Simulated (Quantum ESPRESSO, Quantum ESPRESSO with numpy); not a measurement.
# Strain and the band edges of CaS (Oldhamite), part 2 of 2

Aim: how do the band edges of CaS (Oldhamite) move and split under small strains?

Quantum ESPRESSO 7.5; DFT PBE, scalar-relativistic, plane waves, GBRV ultrasoft pseudopotentials.

So far. Step 6 (Ground state of the strained cell: uniform, -1 %): The run ends at a pressure of 2.68 GPa. Step 8 (Ground state of the strained cell: along z, +1 %): The run ends at a pressure of 0.18 GPa.

The database entry behind the starting cell differs from later determinations by our own check (0.1 to 0.3 % short, probably kX units), so it need not match the best structure at ambient conditions.

### Step 10. Ground state of the strained cell: along z, -1 %

The same strain reversed: the difference of the two runs gives the linear term.

The cell differs from the one that the last finished run ended in (a 4.041 → 4.001 Å, b 4.041 → 4.001 Å, α 60.2 → 59.8°, β 60.2 → 59.8°, γ 59.7 → 60.3°).

Input file scf.in:

```
&CONTROL
  calculation = 'scf'
  prefix      = 'x'
  outdir      = './tmp'
  pseudo_dir  = './pseudo'
  tprnfor     = .true.
  tstress     = .true.
/
&SYSTEM
  ibrav       = 0
  nat         = 2
  ntyp        = 2
  ecutwfc     = 40.0
  ecutrho     = 240.0
  occupations = 'fixed'
  nbnd        = 10
/
&ELECTRONS
  conv_thr         = 1.0d-10
  mixing_beta      = 0.7
  electron_maxstep = 100
/
ATOMIC_SPECIES
 Ca     40.0780  Ca.upf
 S      32.0600  S.upf
CELL_PARAMETERS angstrom
     0.000000000    2.843000000    2.814570000
     2.843000000    0.000000000    2.814570000
     2.843000000    2.843000000    0.000000000
ATOMIC_POSITIONS crystal
 Ca     0.000000000   0.000000000   0.000000000
 S      0.500000000   0.500000000   0.500000000
K_POINTS automatic
 6 6 6 0 0 0
```

Started as:

```console
$ OMP_NUM_THREADS=1 mpirun -n 4 pw.x -nk 4 -in scf.in > scf.out
```

What it wrote:

```text
[banner, memory and clock lines left out]
Program PWSCF v.7.5

     Message from routine setup:
     using ibrav=0 with symmetry is DISCOURAGED, use correct ibrav instead

     G-vector sticks info

     bravais-lattice index     =            0
     lattice parameter (alat)  =       7.5600  a.u.
     unit-cell volume          =     307.0382 (a.u.)^3
     number of atoms/cell      =            2
     number of atomic types    =            2
     number of electrons       =        16.00
[...]
atom    2 type  2   force =     0.00000000   -0.00000000   -0.00000000

     Total force =     0.000000     Total SCF correction =     0.000000

     Computing stress (Cartesian axis) and pressure

          total   stress  (Ry/bohr**3)                   (kbar)     P=       13.82
   0.00006801   0.00000000  -0.00000000           10.00        0.00       -0.00
   0.00000000   0.00006801   0.00000000            0.00       10.00        0.00
   0.00000000   0.00000000   0.00014581            0.00        0.00       21.45

     XML data file, charge density, pseudopotentials, collected wavefunctions
[key lines of the parts left out:]
!    total energy              =     -99.34154560 Ry
convergence has been achieved in  11 iterations
```

The job ended after 3.4 s (4 MPI ranks of Arm Neoverse V2, shared host; peak memory 0.37 GiB).

The run ends at a pressure of 1.38 GPa.

### Step 11. Strained cell: along z, -1 %

Input file bands.in:

```
&CONTROL
  verbosity = 'high'
  calculation = 'bands'
  prefix      = 'x'
  outdir      = './tmp'
  pseudo_dir  = './pseudo'
/
&SYSTEM
  nbnd = 16
  ibrav       = 0
  nat         = 2
  ntyp        = 2
  ecutwfc     = 40.0
  ecutrho     = 240.0
  occupations = 'fixed'
/
&ELECTRONS
  diago_full_acc = .true.
  diago_thr_init = 1.0d-9
  conv_thr         = 1.0d-10
  mixing_beta      = 0.7
  electron_maxstep = 100
/
ATOMIC_SPECIES
 Ca     40.0780  Ca.upf
 S      32.0600  S.upf
CELL_PARAMETERS angstrom
     0.000000000    2.843000000    2.814570000
     2.843000000    0.000000000    2.814570000
     2.843000000    2.843000000    0.000000000
ATOMIC_POSITIONS crystal
 Ca     0.000000000   0.000000000   0.000000000
 S      0.500000000   0.500000000   0.500000000
K_POINTS crystal
 4
   0.000000000  0.500000000  0.500000000 1
   0.500000000  0.000000000  0.500000000 1
   0.500000000  0.500000000  0.000000000 1
   0.000000000  0.000000000  0.000000000 1
```

Started as:

```console
$ OMP_NUM_THREADS=1 mpirun -n 4 pw.x -nk 4 -in bands.in > bands.out
```

What it wrote:

```text
[banner, memory and clock lines left out]
Program PWSCF v.7.5

     Atomic positions and unit cell read from directory:
     ./tmp/x.save/

     Message from routine setup:
     using ibrav=0 with symmetry is DISCOURAGED, use correct ibrav instead

     G-vector sticks info

     bravais-lattice index     =            0
     lattice parameter (alat)  =       7.5600  a.u.
     unit-cell volume          =     307.0382 (a.u.)^3
     number of atoms/cell      =            2
     number of atomic types    =            2
     number of electrons       =        16.00
[...]
-32.9687 -14.0915 -14.0122 -14.0111  -4.5489   3.8671   5.3726   5.3867
     8.5172  11.7968  12.2894  13.0064  13.0247  13.0494  16.6395  18.1206

          k = 0.0000 0.7036 0.0000 (  1298 PWs)   bands (ev):

   -32.9687 -14.0915 -14.0122 -14.0111  -4.5489   3.8671   5.3726   5.3867
[...]
k = 0.0000 0.0000 0.7107 (  1298 PWs)   bands (ev):

[...]
k = 0.0000 0.0000 0.0000 (  1339 PWs)   bands (ev):

   -32.9846 -13.9624 -13.9624 -13.9598  -5.1841   6.1812   6.1812   6.1896
    10.3236  10.3236  10.3969  10.4189  10.9324  10.9797  17.0719  19.2559

     XML data file, pseudopotentials, collected wavefunctions
```

It took 1.2 s on 4 MPI ranks; peak memory 0.37 GiB.

From the highest filled level of the list; bands 1 to 8 are filled. Levels at the listed points:

| k1 | k2 | k3 | band 6 (eV) | band 7 (eV) | band 8 (eV) | band 9 (eV) | band 10 (eV) | band 11 (eV) |
| --- | --- | --- | --- | --- | --- | --- | --- | --- |
| 0 | 0.5 | 0.5 | -2.322 | -0.817 | -0.8029 | 2.328 | 5.607 | 6.1 |
| 0.5 | 0 | 0.5 | -2.322 | -0.817 | -0.8029 | 2.328 | 5.607 | 6.1 |
| 0.5 | 0.5 | 0 | -2.286 | -0.8445 | -0.8445 | 2.322 | 5.639 | 6.078 |
| 0 | 0 | 0 | -0.0084 | -0.0084 | 0 | 4.134 | 4.134 | 4.207 |

### Step 12. Ground state of the strained cell: shear along [111], +1 %

A shear along [111] gives the trigonal potential and C44.

The cell differs from the one that the last finished run ended in (a 4.001 → 4.061 Å, b 4.001 → 4.061 Å, c 4.021 → 4.061 Å, α 59.8 → 58.7°, β 59.8 → 58.7°, γ 60.3 → 58.7°).

Changes to scf.in since step 10:

```diff
@@ -26,5 +26,5 @@
 CELL_PARAMETERS angstrom
-     0.000000000    2.843000000    2.814570000
-     2.843000000    0.000000000    2.814570000
-     2.843000000    2.843000000    0.000000000
+     0.056860000    2.871430000    2.871430000
+     2.871430000    0.056860000    2.871430000
+     2.871430000    2.871430000    0.056860000
 ATOMIC_POSITIONS crystal
```

Started as:

```console
$ OMP_NUM_THREADS=1 mpirun -n 4 pw.x -nk 4 -in scf.in > scf.out
```

What it wrote:

```text
[banner, memory and clock lines left out]
Program PWSCF v.7.5

     Message from routine setup:
     using ibrav=0 with symmetry is DISCOURAGED, use correct ibrav instead

     G-vector sticks info

     bravais-lattice index     =            0
     lattice parameter (alat)  =       7.6746  a.u.
     unit-cell volume          =     310.0471 (a.u.)^3
     number of atoms/cell      =            2
     number of atomic types    =            2
     number of electrons       =        16.00
[...]
atom    2 type  2   force =    -0.00000000    0.00000000    0.00000000

     Total force =     0.000000     Total SCF correction =     0.000000

     Computing stress (Cartesian axis) and pressure

          total   stress  (Ry/bohr**3)                   (kbar)     P=        7.54
   0.00005129  -0.00004791  -0.00004791            7.54       -7.05       -7.05
  -0.00004791   0.00005129  -0.00004791           -7.05        7.54       -7.05
  -0.00004791  -0.00004791   0.00005129           -7.05       -7.05        7.54

     XML data file, charge density, pseudopotentials, collected wavefunctions
[key lines of the parts left out:]
!    total energy              =     -99.34140793 Ry
convergence has been achieved in  10 iterations
```

Wall time 3.2 s (4 MPI ranks); peak memory 0.37 GiB.

The run ends at a pressure of 0.75 GPa.

### Step 13. Strained cell: shear along [111], +1 %

Changes to bands.in since step 11:

```diff
@@ -27,5 +27,5 @@
 CELL_PARAMETERS angstrom
-     0.000000000    2.843000000    2.814570000
-     2.843000000    0.000000000    2.814570000
-     2.843000000    2.843000000    0.000000000
+     0.056860000    2.871430000    2.871430000
+     2.871430000    0.056860000    2.871430000
+     2.871430000    2.871430000    0.056860000
 ATOMIC_POSITIONS crystal
```

Started as:

```console
$ OMP_NUM_THREADS=1 mpirun -n 4 pw.x -nk 4 -in bands.in > bands.out
```

What it wrote:

```text
[banner, memory and clock lines left out]
Program PWSCF v.7.5

     Atomic positions and unit cell read from directory:
     ./tmp/x.save/

     Message from routine setup:
     using ibrav=0 with symmetry is DISCOURAGED, use correct ibrav instead

     G-vector sticks info

     bravais-lattice index     =            0
     lattice parameter (alat)  =       7.6746  a.u.
     unit-cell volume          =     310.0471 (a.u.)^3
     number of atoms/cell      =            2
     number of atomic types    =            2
     number of electrons       =        16.00
[...]
-33.1091 -14.2260 -14.1496 -14.1463  -4.6219   3.7976   5.2026   5.3489
     8.4344  11.6843  12.1041  12.8474  12.8807  12.9347  16.4586  17.9142

          k =-0.0071 0.7144-0.0071 (  1330 PWs)   bands (ev):

   -33.1091 -14.2260 -14.1496 -14.1463  -4.6219   3.7976   5.2026   5.3489
[...]
k =-0.0071-0.0071 0.7144 (  1330 PWs)   bands (ev):

[...]
k = 0.0000 0.0000 0.0000 (  1315 PWs)   bands (ev):

   -33.1244 -14.1015 -14.1015 -14.0955  -5.2520   5.9790   6.1383   6.1383
    10.0089  10.3202  10.3202  10.3531  10.8475  10.8475  16.9507  19.0416

     XML data file, pseudopotentials, collected wavefunctions
```

Elapsed: 1.1 s, on 4 MPI ranks; peak memory 0.37 GiB; 4 s of CPU time.

From the highest filled level of the list; bands 1 to 8 are filled. Levels at the listed points:

| k1 | k2 | k3 | band 6 (eV) | band 7 (eV) | band 8 (eV) | band 9 (eV) | band 10 (eV) | band 11 (eV) |
| --- | --- | --- | --- | --- | --- | --- | --- | --- |
| 0 | 0.5 | 0.5 | -2.341 | -0.9356 | -0.7894 | 2.296 | 5.546 | 5.966 |
| 0.5 | 0 | 0.5 | -2.341 | -0.9356 | -0.7894 | 2.296 | 5.546 | 5.966 |
| 0.5 | 0.5 | 0 | -2.341 | -0.9356 | -0.7894 | 2.296 | 5.546 | 5.966 |
| 0 | 0 | 0 | -0.1592 | 0 | 0 | 3.871 | 4.182 | 4.182 |

### Step 14. Ground state of the strained cell: shear along [111], -1 %

The same strain reversed: the difference of the two runs gives the linear term.

The cell differs from the one that the last finished run ended in (a 4.061 → 3.981 Å, b 4.061 → 3.981 Å, c 4.061 → 3.981 Å, α 58.7 → 61.3°, β 58.7 → 61.3°, γ 58.7 → 61.3°).

Changes to scf.in since step 12:

```diff
@@ -26,5 +26,5 @@
 CELL_PARAMETERS angstrom
-     0.056860000    2.871430000    2.871430000
-     2.871430000    0.056860000    2.871430000
-     2.871430000    2.871430000    0.056860000
+    -0.056860000    2.814570000    2.814570000
+     2.814570000   -0.056860000    2.814570000
+     2.814570000    2.814570000   -0.056860000
 ATOMIC_POSITIONS crystal
```

Started as:

```console
$ OMP_NUM_THREADS=1 mpirun -n 4 pw.x -nk 4 -in scf.in > scf.out
```

What it wrote:

```text
[banner, memory and clock lines left out]
Program PWSCF v.7.5

     Message from routine setup:
     using ibrav=0 with symmetry is DISCOURAGED, use correct ibrav instead

     G-vector sticks info

     bravais-lattice index     =            0
     lattice parameter (alat)  =       7.5226  a.u.
     unit-cell volume          =     310.0459 (a.u.)^3
     number of atoms/cell      =            2
     number of atomic types    =            2
     number of electrons       =        16.00
[...]
atom    2 type  2   force =     0.00000000   -0.00000000    0.00000000

     Total force =     0.000000     Total SCF correction =     0.000000

     Computing stress (Cartesian axis) and pressure

          total   stress  (Ry/bohr**3)                   (kbar)     P=        7.54
   0.00005126   0.00004398   0.00004398            7.54        6.47        6.47
   0.00004398   0.00005126   0.00004398            6.47        7.54        6.47
   0.00004398   0.00004398   0.00005126            6.47        6.47        7.54

     XML data file, charge density, pseudopotentials, collected wavefunctions
[key lines of the parts left out:]
!    total energy              =     -99.34142666 Ry
convergence has been achieved in  10 iterations
```

Run time: 3.2 s. Hardware: 4 MPI ranks; peak memory 0.37 GiB.

The run ends at a pressure of 0.75 GPa.

### Step 15. Strained cell: shear along [111], -1 %

Changes to bands.in since step 13:

```diff
@@ -27,5 +27,5 @@
 CELL_PARAMETERS angstrom
-     0.056860000    2.871430000    2.871430000
-     2.871430000    0.056860000    2.871430000
-     2.871430000    2.871430000    0.056860000
+    -0.056860000    2.814570000    2.814570000
+     2.814570000   -0.056860000    2.814570000
+     2.814570000    2.814570000   -0.056860000
 ATOMIC_POSITIONS crystal
```

Started as:

```console
$ OMP_NUM_THREADS=1 mpirun -n 4 pw.x -nk 4 -in bands.in > bands.out
```

What it wrote:

```text
[banner, memory and clock lines left out]
Program PWSCF v.7.5

     Atomic positions and unit cell read from directory:
     ./tmp/x.save/

     Message from routine setup:
     using ibrav=0 with symmetry is DISCOURAGED, use correct ibrav instead

     G-vector sticks info

     bravais-lattice index     =            0
     lattice parameter (alat)  =       7.5226  a.u.
     unit-cell volume          =     310.0459 (a.u.)^3
     number of atoms/cell      =            2
     number of atomic types    =            2
     number of electrons       =        16.00
[...]
-33.1090 -14.2258 -14.1486 -14.1473  -4.6219   3.7976   5.2008   5.3507
     8.4347  11.6841  12.1021  12.8498  12.8935  12.9219  16.4609  17.9147

          k = 0.0071 0.7002 0.0071 (  1324 PWs)   bands (ev):

   -33.1090 -14.2258 -14.1486 -14.1473  -4.6219   3.7976   5.2008   5.3507
[...]
k = 0.0071 0.0071 0.7002 (  1324 PWs)   bands (ev):

[...]
k = 0.0000 0.0000 0.0000 (  1327 PWs)   bands (ev):

   -33.1243 -14.1034 -14.0974 -14.0974  -5.2520   6.0354   6.0354   6.1845
    10.1647  10.1647  10.1765  10.4989  10.8468  10.8468  16.9514  19.0837

     XML data file, pseudopotentials, collected wavefunctions
```

The job ended after 1.1 s (4 MPI ranks; peak memory 0.37 GiB).

From the highest filled level of the list; bands 1 to 8 are filled. Levels at the listed points:

| k1 | k2 | k3 | band 6 (eV) | band 7 (eV) | band 8 (eV) | band 9 (eV) | band 10 (eV) | band 11 (eV) |
| --- | --- | --- | --- | --- | --- | --- | --- | --- |
| 0 | 0.5 | 0.5 | -2.387 | -0.9838 | -0.8338 | 2.25 | 5.5 | 5.918 |
| 0.5 | 0 | 0.5 | -2.387 | -0.9838 | -0.8338 | 2.25 | 5.5 | 5.918 |
| 0.5 | 0.5 | 0 | -2.387 | -0.9838 | -0.8338 | 2.25 | 5.5 | 5.918 |
| 0 | 0 | 0 | -0.1492 | -0.1492 | 0 | 3.98 | 3.98 | 3.992 |

### Step 16. Deformation potentials

Levels of different cells share no zero. Differences between bands need none; single edges are taken against the potential at the nuclei and a deep semicore band.

This step: DFT PBE, scalar-relativistic, plane waves, GBRV ultrasoft pseudopotentials (Quantum ESPRESSO with numpy post-processing).

Numbers from this step:

| Property | Result |
| --- | --- |
| bulk modulus | 60.3 GPa |
| conduction volume potential | 5.813 eV, from the deepest semicore band |
| valence volume potential | 3.555 eV, from the deepest semicore band |
| C11 | 131.3 GPa |
| C12 | 24.7 GPa |
| C44 | 33.8 GPa |
| shear deformation potential b | -0.249 eV (Bir-Pikus, valence band at Γ) |
| shear deformation potential d | -2.968 eV (Bir-Pikus, valence band at Γ) |
| Ξu of the X valleys | 0.546 eV, Herring-Vogt Xi_u of that conduction valley |
| effective acoustic potentials | 5.83, 5.01 eV, electrons and holes, as the scattering model takes them: the volume part, with a shear part where a uniaxial potential or b and d were obtained; below cubic symmetry the r.m.s. over the strain directions that were run, each counted once |
| volume deformation potential of the gap | 2.259 eV, dE_gap/dlnV |
| pressure coefficient of the gap | -37.4 meV/GPa |

Central differences at +-0.01; hydro per unit volume strain; trig: xy = yz = xz; mean over a degenerate set; potential at the nuclei: smooth potential under a Gaussian of 0.2 Å, mean over atoms; neither reference gives absolute potentials. Deformation, by row:

| strain | band | point | kx (Å⁻¹) | ky (Å⁻¹) | kz (Å⁻¹) | dE/d(strain), from the electrostatic potential at the nuclei (eV) | the same from the deepest semicore band (eV) | lowest branch less the mean (eV) | highest branch less the mean (eV) |
| --- | --- | --- | --- | --- | --- | --- | --- | --- | --- |
| hydro | conduction | X | -1.105 | 0 | 0 | 4.359 | 5.813 | - | - |
| hydro | valence | Γ | 0 | 0 | 0 | 2.1 | 3.555 | 0 | 0 |
| zz | conduction | X | -1.105 | 0 | 0 | 4.177 | 5.634 | - | - |
| zz | conduction | X | 0 | 0 | -1.105 | 4.724 | 6.18 | - | - |
| zz | valence | Γ | 0 | 0 | 0 | 2.099 | 3.556 | -0.499 | 0.249 |
| trig | conduction | X | -1.105 | 0 | 0 | -0.019 | -0.015 | - | - |
| trig | valence | Γ | 0 | 0 | 0 | 0.004 | 0.008 | -10.28 | 5.14 |

One per cent more volume, by uniform scaling, moves the gap of 2.35 eV by +23 meV.

### Step 17. Results

```yaml
bulk_modulus: 60.3 GPa
conduction_volume_potential: 5.813 eV, from the deepest semicore band
valence_volume_potential: 3.555 eV, from the deepest semicore band
c11: 131.3 GPa
c12: 24.7 GPa
c44: 33.8 GPa
shear_deformation_potential_b: -0.249 eV (Bir-Pikus, valence band at Γ)
shear_deformation_potential_d: -2.968 eV (Bir-Pikus, valence band at Γ)
u_of_the_x_valleys: 0.546 eV, Herring-Vogt Xi_u of that conduction valley
effective_acoustic_potentials: 5.83, 5.01 eV, electrons and holes, as the scattering model takes them: the volume part, with a shear part where a uniaxial potential or b and d were obtained; below cubic symmetry the r.m.s. over the strain directions that were run, each counted once
volume_deformation_potential_of_the_gap: 2.259 eV, dE_gap/dlnV
pressure_coefficient_of_the_gap: -37.4 meV/GPa
```

What this shows: The gap changes by 2.26 eV per unit of uniform volume strain, and by -37 meV per GPa of hydrostatic pressure. Uniform shrinking of the cell narrows the gap. Differences between bands need no reference. Shifts of a single edge depend on the reference, and neither one used here is absolute. Without spin–orbit coupling the valence top is threefold; the coupling would split off one band and change the heavy-hole masses.

[Launcher and loader lines and one remark on files are left out of these logs.]

[Logs are printed without paths, hosts, clocks, repeated set-up lines and the standing remarks that a program may print on its own settings, such as how far it seeks lower states.]

[Hosts, paths, dates, database ids (printed as entryN), source tags and the programs' standing remarks are cut or masked in the printed files.]
